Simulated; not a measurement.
# BaPbO3, mode at q = (-0.5, -0.5, -0.5) of 163.4i cm⁻¹, pattern of space group no. 140: energy from the parent against largest atomic shift, fitted and tested on a withheld row

System: BaPbO3, mode at q = (-0.5, -0.5, -0.5) of 163.4i cm⁻¹, pattern of space group no. 140, 2 Ba, 2 Pb and 6 O in the cell. Cell as run: a = 6.054, b = 6.054, c = 6.054 Å, angles 90.0, 60.0, 60.0°, 10 atoms. From the study “BaPbO3 (Pm-3m): a soft mode frozen in”.

Method: DFT PBEsol, scalar-relativistic, plane waves, PAW; PAW set soft_1. Settings shared by all rows: cutoff 420 eV, 8×8×8 k-mesh, Methfessel-Paxton occupations, smearing width 0.2 eV. Each path keeps the symmetry of its pattern, so a lower phase may lie along a pattern not tried. Spin-orbit coupling is left out, which can matter for the heavy elements here. A phonon run warned that its eigensolver left some bands unconverged in a pass.

The table, with one value held back:

```tsv
largest atomic shift (Å)	energy from the parent (meV/atom)
0	0.00
0.04	-0.47
0.08	-1.83
0.14	-5.34
0.22	-11.83
0.32	-20.25
0.45	?
0.6	-9.36
```

Fit the rows given and predict the energy from the parent at largest atomic shift = 0.45 Å.

**Law.** Measured from the parent, where it is zero, the energy is expanded in even powers of the amplitude, as for a mode whose two signs are alike. In symbols, E = c2 u² + c4 u⁴ + c6 u⁶, with energy from the parent in meV/atom.

**Fit.** Least squares on 6 rows gives c2 = -290.214, c4 = 970.594 and c6 = -657.408.

```tsv
largest atomic shift (Å)	computed	fit	computed − fit
0.04	-0.47	-0.462	-0.008
0.08	-1.83	-1.818	-0.012
0.14	-5.34	-5.320	-0.020
0.22	-11.83	-11.847	0.017
0.32	-20.25	-20.246	-0.004
0.6	-9.36	-9.360	0.000
```

The quadratic term is negative, so the parent is unstable along this mode; the fit's minimum lies at u = 0.429 Å, 24.6 meV/atom down.

**Prediction.** At largest atomic shift = 0.45 Å the law predicts -24.427 meV/atom. The computed value is -25.07 meV/atom, 0.643 below the prediction (2.6 % of it). The row lies between fitted rows, so this is an interpolation. The miss is 52 times the rms residual of the fit, 0.012.

So the prediction fails: the law follows the fitted rows but not this one.

Wall times in the study that this comes from, which may hold more runs than are used here (PBEsol, BaPbO3, cutoff 420 eV), all on 4 threads of Arm Neoverse V2, shared host:

| run | atoms | k-mesh | q-mesh | runs | wall time |
| --- | --- | --- | --- | --- | --- |
| SCF | 5 | 4×4×4 | – | 1 | 1.3 s |
| cell relaxation | 5 | 8×8×8 | – | 2 | 5.3 to 11 s each |
| DFPT phonons | 5 | 8×8×8 | – | 1 | 32 s |
| DFPT phonons | 5 | 8×8×8 | 4×4×4 | 3 | 11 min each |
| SCF | 5 | 8×8×8 | – | 2 | 1.5 s each |
| SCF | 10 | 8×8×8 | – | 8 | 4.4 to 9.4 s each |

[Logs are printed without paths, hosts, clocks, repeated set-up lines and the standing remarks that a program may print on its own settings, such as how far it seeks lower states.]

[Hosts, paths, dates, database ids (printed as entryN), source tags and the programs' standing remarks are cut or masked in the printed files.]
